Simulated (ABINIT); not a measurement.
# Beyond one shot: CdSe (F-43m)

How far does self-consistency move the gap of CdSe (F-43m)?

Method: PBE and many-body steps on it, plane waves, in ABINIT 10.8.3.

**What was measured.**

- Gap 1.69 ± 0.02 eV: direct gap from (alpha E)^2 extrapolation; spectroscopic ellipsometry; 300 K; film (fully relaxed MBE film, 304 nm) on GaAs(100) (“Band gap bowing of binary alloys: Experimental results compared to theoretical tight-binding supercell calculations for CdZnSe”, 2010, arxiv:1007.2297).

Report form: the programs' logs are mostly left out.

**1. Starting point**

It takes space group F-43m (No. 216, cubic). Conventional cell: a = 6.141 Å, b = 6.141 Å, c = 6.141 Å, α = 90.00°, β = 90.00°, γ = 90.00°. Nearest to Cd lie 4 Se at 2.66 Å. Nearest to Se lie 4 Cd at 2.66 Å. Farther neighbours and most contacts between anions are not listed.

As a file:

```cif
data_structure
_symmetry_space_group_name_H-M 'P 1'
_symmetry_Int_Tables_number 1
_cell_length_a 4.3420
_cell_length_b 4.3420
_cell_length_c 4.3420
_cell_angle_alpha 60.000
_cell_angle_beta 60.000
_cell_angle_gamma 60.000
_cell_volume 57.88
loop_
_atom_site_label
_atom_site_type_symbol
_atom_site_fract_x
_atom_site_fract_y
_atom_site_fract_z
_atom_site_occupancy
Cd1 Cd 0.00000 0.00000 0.00000 1
Se2 Se 0.75000 0.75000 0.75000 1
```

The cell and positions are those that the Materials Project relaxed with its own functionals (PBE, PBE+U or r2SCAN), kept fixed.

**2. Empty states on the mesh, 4×4×4 mesh, 189 bands**

This step: ABINIT 10.8.3; DFT, PBE, plane waves, norm-conserving pseudopotentials.

The sums over transitions need many empty states on a uniform mesh; this step solves for them.

run.abi reads:

```
acell 3*1.0 Angstrom
rprim 
  -0.000000000000 3.070271198600 3.070271198600
  3.070271198600 -0.000000000000 3.070271198600
  3.070271198600 3.070271198600 0.000000000000
ntypat 2
znucl 48 34
natom 2
typat 1 2
xred 
  0.000000000000 0.000000000000 0.000000000000
  0.750000000000 0.750000000000 0.750000000000
pp_dirpath "pseudos"
pseudos "Cd.upf, Se.upf"
ecut 48
ngkpt 4 4 4
nshiftk 1
shiftk 0 0 0
kptopt 1
chksymbreak 0
iscf -2
irdden 1
istwfk *1
nband 189
nbdbuf 16
tolwfr 1e-09
nstep 60
prtvol 0
indata_prefix "in"
outdata_prefix "out"
tmpdata_prefix "tmp"
```

Launch:

```
> OMP_NUM_THREADS=1 mpirun -n 8 abinit run.abi > log
```

It took 88 s on 8 MPI ranks of Intel Xeon Platinum 8259CL at 2.50GHz (Skylake/Cascade Lake), shared host; peak memory 0.91 GiB; 12 min of CPU time.

This step gave:

```yaml
gap: 0.5472 eV
k_of_the_valence_top: 0, 0, 0
k_of_the_conduction_bottom: 0, 0, 0
least_direct_gap: 0.5472 eV
k_points_computed: 8
lowest_point_of_the_top_converged_band_above_the_valence_top: 100.9431 eV
```

On this mesh the gap is 0.547 eV.

The density comes from a self-consistent run that is not shown.

**3. Screening, 4×4×4 mesh, 173 bands, screening to 163.3 eV**

The RPA dielectric matrix is built and inverted for each q.

This step: RPA screening on PBE, plane waves, norm-conserving pseudopotentials.

Edit run.abi of step 2 so:

```diff
@@ -20,10 +20,11 @@
 chksymbreak 0
-iscf -2
-irdden 1
 istwfk *1
-nband 189
-nbdbuf 16
-tolwfr 1e-09
-nstep 60
-prtvol 0
+occopt 1
+irdwfk 1
+optdriver 3
+nband 173
+ecuteps 6
+inclvkb 2
+awtr 1
+symchi 1
 indata_prefix "in"
```

Run time: 2.3 min. Hardware: 8 MPI ranks; peak memory 3 GiB; 18 min of CPU time.

Numbers from this step:

- ε∞ with local fields, on this mesh, along the program's q direction: 50.86
- the same without local fields: 52.68
- plasma frequency: 32.37 eV
- plane waves in the screening matrix: 283

Local fields lower ε∞ by 3 %.

**4. G0W0**

The self-energy is evaluated for the states that the input lists, and the levels follow from it, in one-shot runs by the linearised quasiparticle equation.

This step: G0W0 on PBE, plane waves, norm-conserving pseudopotentials.

Edit run.abi of step 3 so:

```diff
@@ -23,8 +23,15 @@
 irdwfk 1
-optdriver 3
+optdriver 4
 nband 173
+gwcalctyp 0
+ecutsigx 48
+symsigma 1
+nkptgw 1
+kptgw 
+  0.0000000000 0.0000000000 0.0000000000
+bdgw 
+  20 26
 ecuteps 6
-inclvkb 2
-awtr 1
-symchi 1
+irdscr 1
+ppmodel 1
 indata_prefix "in"
```

Run time: 12 s. Hardware: 8 MPI ranks; peak memory 2 GiB; 93 s of CPU time.

Numbers from this step:

* G0W0 gap on the points computed: 1.154 eV
* starting gap on the mesh: 0.5472 eV
* k of the valence top: 0, 0, 0
* k of the conduction bottom: 0, 0, 0
* Z at the valence top: 0.792
* Z at the conduction bottom: 0.814
* least direct G0W0 gap on the computed points: 1.154 eV

The gap on the mesh goes from 0.55 eV to 1.15 eV, a correction of +0.61 eV.

**5. evGW0, cycle 1**

This step: evGW0 on PBE, plane waves, norm-conserving pseudopotentials.

Edit run.abi of step 4 so:

```diff
@@ -25,10 +25,24 @@
 nband 173
-gwcalctyp 0
+gwcalctyp 10
 ecutsigx 48
 symsigma 1
-nkptgw 1
+nkptgw 8
 kptgw 
   0.0000000000 0.0000000000 0.0000000000
+  0.2500000000 0.0000000000 0.0000000000
+  0.5000000000 0.0000000000 0.0000000000
+  0.2500000000 0.2500000000 0.0000000000
+  0.5000000000 0.2500000000 0.0000000000
+  -0.2500000000 0.2500000000 0.0000000000
+  0.5000000000 0.5000000000 0.0000000000
+  -0.2500000000 0.5000000000 0.2500000000
 bdgw 
-  20 26
+  15 29
+  15 29
+  15 29
+  15 29
+  15 29
+  15 29
+  15 29
+  15 29
 ecuteps 6
```

Wall time 4.9 min (8 MPI ranks); peak memory 4.6 GiB; 39 min of CPU time.

This step gave:

```
quasiparticle gap on the mesh                         : 1.312 eV
gap of the density functional on the mesh             : 0.5472 eV
k of the valence top                                  : 0, 0, 0
k of the conduction bottom                            : 0, 0, 0
Z at the valence top                                  : 0.792
Z at the conduction bottom                            : 0.814
least direct quasiparticle gap on the computed points : 1.312 eV
```

Against G0W0 in ABINIT (4×4×4 mesh, 173 bands, screening to 163.3 eV, Godby-Needs plasmon pole), the gap moves by +0.158 eV. This first cycle still uses the starting levels; it takes the full correction, at all points of the mesh, and its linearised value is 1.154 eV.

**6. evGW0, cycle 2**

The corrected levels of the last cycle go back in.

Edit run.abi of step 5 so:

```diff
@@ -50,2 +50,3 @@
 ppmodel 1
+irdqps 1
 indata_prefix "in"
```

Wall time 5.1 min (8 MPI ranks); peak memory 4.6 GiB; 40 min of CPU time.

Numbers from this step:

```
quasiparticle gap on the mesh                         : 1.252 eV
gap of the density functional on the mesh             : 0.5472 eV
k of the valence top                                  : 0, 0, 0
k of the conduction bottom                            : 0, 0, 0
least direct quasiparticle gap on the computed points : 1.252 eV
```

Against the cycle before, the gap moves by −0.060 eV.

**7. evGW0, cycle 3**

run.abi is that of step 6.

Wall time 5.2 min (8 MPI ranks); peak memory 4.6 GiB.

Numbers from this step:

```
quasiparticle gap on the mesh                         : 1.256 eV
gap of the density functional on the mesh             : 0.5472 eV
k of the valence top                                  : 0, 0, 0
k of the conduction bottom                            : 0, 0, 0
least direct quasiparticle gap on the computed points : 1.256 eV
```

Against the cycle before, the gap moves by +0.004 eV.

**8. Screening, 4×4×4 mesh, 173 bands, screening to 163.3 eV**

This step: RPA screening on PBE, plane waves, norm-conserving pseudopotentials.

run.abi reads:

```
acell 3*1.0 Angstrom
rprim 
  -0.000000000000 3.070271198600 3.070271198600
  3.070271198600 -0.000000000000 3.070271198600
  3.070271198600 3.070271198600 0.000000000000
ntypat 2
znucl 48 34
natom 2
typat 1 2
xred 
  0.000000000000 0.000000000000 0.000000000000
  0.750000000000 0.750000000000 0.750000000000
pp_dirpath "pseudos"
pseudos "Cd.upf, Se.upf"
ecut 48
ngkpt 4 4 4
nshiftk 1
shiftk 0 0 0
kptopt 1
chksymbreak 0
istwfk *1
occopt 1
irdwfk 1
optdriver 3
nband 173
ecuteps 6
inclvkb 2
awtr 1
symchi 1
gwcalctyp 10
mbpt_sciss 0.935 eV
nqptdm 1
qptdm 
  0 0 0
indata_prefix "in"
outdata_prefix "out"
tmpdata_prefix "tmp"
```

The job ended after 20 s (8 MPI ranks; peak memory 3 GiB).

This step gave:

- ε∞ with local fields, on this mesh, along the program's q direction: 22.60
- the same without local fields: 23.38
- plasma frequency: 32.37 eV
- plane waves in the screening matrix: 283

This screening uses the functional's bands under a rigid shift, the mean opening of the cycle before.

**9. Screening, 4×4×4 mesh, 173 bands, screening to 163.3 eV**

This step: RPA screening on PBE from quasiparticle energies, plane waves, norm-conserving pseudopotentials.

Edit run.abi of step 8 so:

```diff
@@ -29,7 +29,13 @@
 symchi 1
+irdqps 1
 gwcalctyp 10
-mbpt_sciss 0.935 eV
-nqptdm 1
+nqptdm 7
 qptdm 
-  0 0 0
+  0.2500000000 0.0000000000 0.0000000000
+  0.5000000000 0.0000000000 0.0000000000
+  0.2500000000 0.2500000000 0.0000000000
+  0.5000000000 0.2500000000 0.0000000000
+  -0.2500000000 0.2500000000 0.0000000000
+  0.5000000000 0.5000000000 0.0000000000
+  -0.2500000000 0.5000000000 0.2500000000
 indata_prefix "in"
```

mrgscr.stdin reads:

```
2
merged
q0_SCR
out_SCR
1
```

Launch:

```
> OMP_NUM_THREADS=1 mpirun -n 8 abinit run.abi > log; mrgscr < mrgscr.stdin
```

Wall time 2.4 min (8 MPI ranks); peak memory 2.9 GiB.

This step gave:

* plasma frequency: 32.37 eV
* plane waves in the screening matrix: 283

This screening reads the quasiparticle levels of the cycle before.

**10. evGW, cycle 1**

This step: evGW on PBE, plane waves, norm-conserving pseudopotentials.

Edit run.abi of step 9 so:

```diff
@@ -23,12 +23,10 @@
 irdwfk 1
-optdriver 3
+optdriver 4
 nband 173
-ecuteps 6
-inclvkb 2
-awtr 1
-symchi 1
-irdqps 1
 gwcalctyp 10
-nqptdm 7
-qptdm 
+ecutsigx 48
+symsigma 1
+nkptgw 8
+kptgw 
+  0.0000000000 0.0000000000 0.0000000000
   0.2500000000 0.0000000000 0.0000000000
@@ -40,2 +38,15 @@
   -0.2500000000 0.5000000000 0.2500000000
+bdgw 
+  15 29
+  15 29
+  15 29
+  15 29
+  15 29
+  15 29
+  15 29
+  15 29
+ecuteps 6
+irdscr 1
+ppmodel 1
+irdqps 1
 indata_prefix "in"
```

Launch:

```
> OMP_NUM_THREADS=1 mpirun -n 8 abinit run.abi > log
```

The job ended after 5 min (8 MPI ranks; peak memory 4.6 GiB; 40 min of CPU time).

This step gave:

```yaml
quasiparticle_gap_on_the_mesh: 1.416 eV
gap_of_the_density_functional_on_the_mesh: 0.5472 eV
k_of_the_valence_top: 0, 0, 0
k_of_the_conduction_bottom: 0, 0, 0
least_direct_quasiparticle_gap_on_the_computed_points: 1.416 eV
```

Against G0W0 in ABINIT (4×4×4 mesh, 173 bands, screening to 163.3 eV, Godby-Needs plasmon pole), the gap moves by +0.262 eV.

**11. Screening, 4×4×4 mesh, 173 bands, screening to 163.3 eV**

This step: RPA screening on PBE, plane waves, norm-conserving pseudopotentials.

run.abi reads:

```
acell 3*1.0 Angstrom
rprim 
  -0.000000000000 3.070271198600 3.070271198600
  3.070271198600 -0.000000000000 3.070271198600
  3.070271198600 3.070271198600 0.000000000000
ntypat 2
znucl 48 34
natom 2
typat 1 2
xred 
  0.000000000000 0.000000000000 0.000000000000
  0.750000000000 0.750000000000 0.750000000000
pp_dirpath "pseudos"
pseudos "Cd.upf, Se.upf"
ecut 48
ngkpt 4 4 4
nshiftk 1
shiftk 0 0 0
kptopt 1
chksymbreak 0
istwfk *1
occopt 1
irdwfk 1
optdriver 3
nband 173
ecuteps 6
inclvkb 2
awtr 1
symchi 1
gwcalctyp 10
mbpt_sciss 1.126 eV
nqptdm 1
qptdm 
  0 0 0
indata_prefix "in"
outdata_prefix "out"
tmpdata_prefix "tmp"
```

Elapsed: 17 s, on 8 MPI ranks; peak memory 3 GiB.

Numbers from this step:

| Quantity | Value |
| --- | --- |
| ε∞ with local fields, on this mesh, along the program's q direction | 20.58 |
| the same without local fields | 21.31 |
| plasma frequency | 32.37 eV |
| plane waves in the screening matrix | 283 |

This screening uses the functional's bands under a rigid shift, the mean opening of the cycle before.

**12. Screening, 4×4×4 mesh, 173 bands, screening to 163.3 eV**

This step: RPA screening on PBE from quasiparticle energies, plane waves, norm-conserving pseudopotentials.

Edit run.abi of step 11 so:

```diff
@@ -29,7 +29,13 @@
 symchi 1
+irdqps 1
 gwcalctyp 10
-mbpt_sciss 1.126 eV
-nqptdm 1
+nqptdm 7
 qptdm 
-  0 0 0
+  0.2500000000 0.0000000000 0.0000000000
+  0.5000000000 0.0000000000 0.0000000000
+  0.2500000000 0.2500000000 0.0000000000
+  0.5000000000 0.2500000000 0.0000000000
+  -0.2500000000 0.2500000000 0.0000000000
+  0.5000000000 0.5000000000 0.0000000000
+  -0.2500000000 0.5000000000 0.2500000000
 indata_prefix "in"
```

mrgscr.stdin is that of step 9.

Launch:

```
> OMP_NUM_THREADS=1 mpirun -n 8 abinit run.abi > log; mrgscr < mrgscr.stdin
```

Elapsed: 1.8 min, on 8 MPI ranks; peak memory 2.9 GiB.

This step gave:

- plasma frequency: 32.37 eV
- plane waves in the screening matrix: 283

This screening reads the quasiparticle levels of the cycle before.

**13. evGW, cycle 2**

This step: evGW on PBE, plane waves, norm-conserving pseudopotentials.

Edit run.abi of step 12 so:

```diff
@@ -23,12 +23,10 @@
 irdwfk 1
-optdriver 3
+optdriver 4
 nband 173
-ecuteps 6
-inclvkb 2
-awtr 1
-symchi 1
-irdqps 1
 gwcalctyp 10
-nqptdm 7
-qptdm 
+ecutsigx 48
+symsigma 1
+nkptgw 8
+kptgw 
+  0.0000000000 0.0000000000 0.0000000000
   0.2500000000 0.0000000000 0.0000000000
@@ -40,2 +38,15 @@
   -0.2500000000 0.5000000000 0.2500000000
+bdgw 
+  15 29
+  15 29
+  15 29
+  15 29
+  15 29
+  15 29
+  15 29
+  15 29
+ecuteps 6
+irdscr 1
+ppmodel 1
+irdqps 1
 indata_prefix "in"
```

Launch:

```
> OMP_NUM_THREADS=1 mpirun -n 8 abinit run.abi > log
```

Wall time 4.9 min (8 MPI ranks); peak memory 4.6 GiB; 40 min of CPU time.

Numbers from this step:

```
quasiparticle gap on the mesh                         : 1.433 eV
gap of the density functional on the mesh             : 0.5472 eV
k of the valence top                                  : 0, 0, 0
k of the conduction bottom                            : 0, 0, 0
least direct quasiparticle gap on the computed points : 1.433 eV
```

Against the cycle before, the gap moves by +0.017 eV.

**14. Screening, 4×4×4 mesh, 173 bands, screening to 163.3 eV**

This step: RPA screening on PBE, plane waves, norm-conserving pseudopotentials.

run.abi reads:

```
acell 3*1.0 Angstrom
rprim 
  -0.000000000000 3.070271198600 3.070271198600
  3.070271198600 -0.000000000000 3.070271198600
  3.070271198600 3.070271198600 0.000000000000
ntypat 2
znucl 48 34
natom 2
typat 1 2
xred 
  0.000000000000 0.000000000000 0.000000000000
  0.750000000000 0.750000000000 0.750000000000
pp_dirpath "pseudos"
pseudos "Cd.upf, Se.upf"
ecut 48
ngkpt 4 4 4
nshiftk 1
shiftk 0 0 0
kptopt 1
chksymbreak 0
istwfk *1
occopt 1
irdwfk 1
optdriver 3
nband 173
ecuteps 6
inclvkb 2
awtr 1
symchi 1
gwcalctyp 10
mbpt_sciss 1.147 eV
nqptdm 1
qptdm 
  0 0 0
indata_prefix "in"
outdata_prefix "out"
tmpdata_prefix "tmp"
```

Elapsed: 18 s, on 8 MPI ranks; peak memory 2.8 GiB; 2.3 min of CPU time.

Numbers from this step:

```yaml
eps_infinity_with_local_fields_on_this_mesh_along_the_program_s_q_direction: 20.38
the_same_without_local_fields: 21.10
plasma_frequency: 32.37 eV
plane_waves_in_the_screening_matrix: 283
```

This screening uses the functional's bands under a rigid shift, the mean opening of the cycle before.

**15. Screening, 4×4×4 mesh, 173 bands, screening to 163.3 eV**

This step: RPA screening on PBE from quasiparticle energies, plane waves, norm-conserving pseudopotentials.

Edit run.abi of step 14 so:

```diff
@@ -29,7 +29,13 @@
 symchi 1
+irdqps 1
 gwcalctyp 10
-mbpt_sciss 1.147 eV
-nqptdm 1
+nqptdm 7
 qptdm 
-  0 0 0
+  0.2500000000 0.0000000000 0.0000000000
+  0.5000000000 0.0000000000 0.0000000000
+  0.2500000000 0.2500000000 0.0000000000
+  0.5000000000 0.2500000000 0.0000000000
+  -0.2500000000 0.2500000000 0.0000000000
+  0.5000000000 0.5000000000 0.0000000000
+  -0.2500000000 0.5000000000 0.2500000000
 indata_prefix "in"
```

mrgscr.stdin is that of step 12.

Launch:

```
> OMP_NUM_THREADS=1 mpirun -n 8 abinit run.abi > log; mrgscr < mrgscr.stdin
```

The job ended after 2 min (8 MPI ranks; peak memory 2.9 GiB).

Numbers from this step:

- plasma frequency: 32.37 eV
- plane waves in the screening matrix: 283

This screening reads the quasiparticle levels of the cycle before.

**16. evGW, cycle 3**

This step: evGW on PBE, plane waves, norm-conserving pseudopotentials.

Edit run.abi of step 15 so:

```diff
@@ -23,12 +23,10 @@
 irdwfk 1
-optdriver 3
+optdriver 4
 nband 173
-ecuteps 6
-inclvkb 2
-awtr 1
-symchi 1
-irdqps 1
 gwcalctyp 10
-nqptdm 7
-qptdm 
+ecutsigx 48
+symsigma 1
+nkptgw 8
+kptgw 
+  0.0000000000 0.0000000000 0.0000000000
   0.2500000000 0.0000000000 0.0000000000
@@ -40,2 +38,15 @@
   -0.2500000000 0.5000000000 0.2500000000
+bdgw 
+  15 29
+  15 29
+  15 29
+  15 29
+  15 29
+  15 29
+  15 29
+  15 29
+ecuteps 6
+irdscr 1
+ppmodel 1
+irdqps 1
 indata_prefix "in"
```

Launch:

```
> OMP_NUM_THREADS=1 mpirun -n 8 abinit run.abi > log
```

Wall time 4.9 min (8 MPI ranks); peak memory 4.6 GiB; 39 min of CPU time.

This step gave:

* quasiparticle gap on the mesh: 1.435 eV
* gap of the density functional on the mesh: 0.5472 eV
* k of the valence top: 0, 0, 0
* k of the conduction bottom: 0, 0, 0
* least direct quasiparticle gap on the computed points: 1.435 eV

Against the cycle before, the gap moves by +0.002 eV.

**17. The runs together**

Times are wall times on 8 MPI ranks of Intel Xeon Platinum 8259CL at 2.50GHz (Skylake/Cascade Lake), shared host, good to a factor of about two. A run's time includes the screening step that it read.

```
           run   mesh  bands  screening cutoff (eV)  DFT gap (eV)  gap on the mesh (eV)  direct (eV)  ε∞ used     time
          G0W0  4×4×4    173                  163.3         0.547                 1.154        1.154    50.86  2.5 min
evGW0, cycle 1  4×4×4    173                  163.3         0.547                 1.312        1.312    50.86  7.2 min
evGW0, cycle 2  4×4×4    173                  163.3         0.547                 1.252        1.252    50.86  7.3 min
evGW0, cycle 3  4×4×4    173                  163.3         0.547                 1.256        1.256    50.86  7.5 min
 evGW, cycle 1  4×4×4    173                  163.3         0.547                 1.416        1.416    22.60  7.8 min
 evGW, cycle 2  4×4×4    173                  163.3         0.547                 1.433        1.433    20.58  7.1 min
 evGW, cycle 3  4×4×4    173                  163.3         0.547                 1.435        1.435    20.38  7.1 min
```

**18. Results**

| Property | Result |
| --- | --- |
| G0W0 | 1.154 eV |
| evGW0, cycle 1 | 1.312 eV |
| evGW0, cycle 2 | 1.252 eV |
| evGW0, cycle 3 | 1.256 eV |
| evGW, cycle 1 | 1.416 eV |
| evGW, cycle 2 | 1.433 eV |
| evGW, cycle 3 | 1.435 eV |
| known limits | not at the basis limit; mesh may overstate the screening; no spin-orbit coupling; coarse k mesh |

Only the bands that the input lists are updated; the others, empty or deep, keep the functional's energies or take a rigid shift. The evGW loop starts from the last levels of evGW0, so its cycles and time come on top of those. evGW0 ends at 1.26 eV, +0.10 eV from G0W0, after 3 cycles that took 15 min beside the first screening; the last moved the gap by 0.004 eV. evGW ends at 1.44 eV, +0.28 eV from G0W0, after 3 cycles that took 22 min beside the first screening; the last moved the gap by 0.002 eV. The first cycle of evGW0 takes the full correction, without the factor Z, so it overshoots the one-shot value. Against experiment, by evGW, cycle 3: the direct gap of 1.44 eV lies −0.25 eV from the measured 1.69 ± 0.02 eV (direct, 300 K, on GaAs(100), 2010). An exciton line or allowed optical edge lies below the quasiparticle gap by the binding energy; a forbidden edge can push the onset above it. These are gaps on the mesh, at modest bands and cutoff. The calculation has static nuclei and no excitons; a measured gap holds zero-point and thermal motion, which mostly lowers it. Bands and cutoff are finite, so the gap is not at the basis limit. The miss can reach some tenths of an eV and take either sign; the mesh is an error of its own. The 4×4×4 mesh is coarse for this cell, which bears on the long-range parts of exchange and screening. For the PBE start: The RPA ε∞ on this mesh reaches over 25; with a narrow direct gap a coarse mesh can overstate it, and the correction is then too small. In the updated screening the q = 0 part is built from Kohn-Sham bands under a rigid shift, the other q from the quasiparticle levels. The many-body steps are scalar-relativistic: spin-orbit coupling is not in them.

[Paths, hosts, dates, memory and timing lines, banners, echoed tables and standing remarks are left out of the program output.]

[Logs are printed without paths, hosts, clocks, repeated set-up lines and the standing remarks that a program may print on its own settings, such as how far it seeks lower states.]

[Runs of the session that timed out or met a known fault of the program may be left out.]

[Hosts, paths, dates, database ids (printed as entryN), source tags and the programs' standing remarks are cut or masked in the printed files.]

[G0W0 gaps are taken among the corrected bands and points alone; a level outside them can change the order at an edge.]

[Where the unnamed code stands beside ABINIT at settings called matched, ABINIT's density can come from a denser mesh and the files from another edition; pairs whose starting gaps differed by over 0.03 eV were left out, so agreement reads better than it is.]
